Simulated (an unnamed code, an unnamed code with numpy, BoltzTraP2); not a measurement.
## Cu2O (Cuprite): Seebeck coefficient, 300 K against p-type doping, fitted and tested on a withheld row

The database entry behind the starting cell differs from later determinations by our own check (0.1 to 0.3 % short, probably kX units), so it need not match the best structure at ambient conditions.

System: Cu2O (Cuprite), 4 Cu and 2 O in the cell, space group Pn-3m. Cell as run: a = 4.260, b = 4.260, c = 4.260 Å, angles 90.0, 90.0, 90.0°, 6 atoms. From the study “Cu2O (Cuprite): band edges, effective masses and transport”.

Method: DFT PBEsol, scalar-relativistic, plane waves, PAW (unnamed code). Settings shared by all rows: cutoff 420 eV, Gaussian occupations. Semilocal functionals usually give gaps that are too small, and light masses that are too light along with them. The cell is held at the given size, where this functional leaves a pressure of -3.3 GPa; gaps, masses and elastic constants belong to that cell. Without spin–orbit coupling the valence top is threefold; the coupling would split off one band and change the heavy-hole masses.

Boltzmann transport in rigid bands with a constant relaxation time, without phonon drag. Mean of the diagonal.

The table, with one value held back:

| p-type doping (cm⁻³) | Seebeck coefficient, 300 K (μV/K) |
| --- | --- |
| 1.000e17 | 844.8 |
| 1.000e18 | 652.7 |
| 3.000e18 | 558.2 |
| 1.000e19 | ? |
| 3.000e19 | 361.2 |
| 1.000e20 | 261.2 |
| 3.000e20 | 176.6 |
| 1.000e21 | 100.1 |

Q: Fit the rows given and predict the Seebeck coefficient, 300 K at p-type doping = 1.000e19 cm⁻³.

**Law.** For a non-degenerate semiconductor the Seebeck coefficient moves by (k/e) ln 10 = 198 μV/K for each decade of carriers, a straight line in log10 n. Only rows with |S| over 200 μV/K (a picked bound, near the onset of degeneracy) and past any maximum of |S| are used. In symbols, S = c0 + c1 log10 n, with Seebeck coefficient, 300 K in μV/K.

**Fit.** Least squares on 5 rows: the means are 18.5908 for log10 n and 535.62 for the value; the sums about the means are Sxx = 5.66383 and Sxy = -1104.87. So c1 = Sxy/Sxx = -195.074 and c0 = 535.62 − c1 × 18.5908 = 4162.2.

| p-type doping (cm⁻³) | log10 n | computed | fit | computed − fit |
| --- | --- | --- | --- | --- |
| 1.000e17 | 17 | 844.8 | 845.94 | -1.14 |
| 1.000e18 | 18 | 652.7 | 650.87 | 1.83 |
| 3.000e18 | 18.477 | 558.2 | 557.82 | 0.38 |
| 3.000e19 | 19.477 | 361.2 | 362.74 | -1.54 |
| 1.000e20 | 20 | 261.2 | 260.72 | 0.48 |

The slope is -195 μV/K a decade, 98 % of the non-degenerate 198.

**Prediction.** At p-type doping = 1.000e19 cm⁻³, log10 n = 19, so the law predicts 455.79 μV/K. The computed value is 454.8 μV/K, 0.99 below the prediction (0.2 % of it). The row lies between fitted rows, so this is an interpolation. The miss is about equal to the rms residual of the fit, 1.22.

Wall times in the study that this comes from, which may hold more runs than are used here (unnamed code, PBEsol, Cu2O, 6 atoms, cutoff 420 eV), all on 4 threads of Arm Neoverse V1, shared host:

| run | k-mesh | dense mesh | wall time |
| --- | --- | --- | --- |
| SCF | 4×4×4 | – | 0.92 s |
| SCF | 8×8×8 | – | 2.9 s |
| SCF, dense-mesh levels and bands, from a saved state | 8×8×8 | 12×12×12 | 6.3 s |
| SCF and states at listed k-points, from a saved state | 8×8×8 | – | 8.7 s |

[Hosts, paths, dates, database ids (printed as entryN), source tags and the programs' standing remarks are cut or masked in the printed files.]
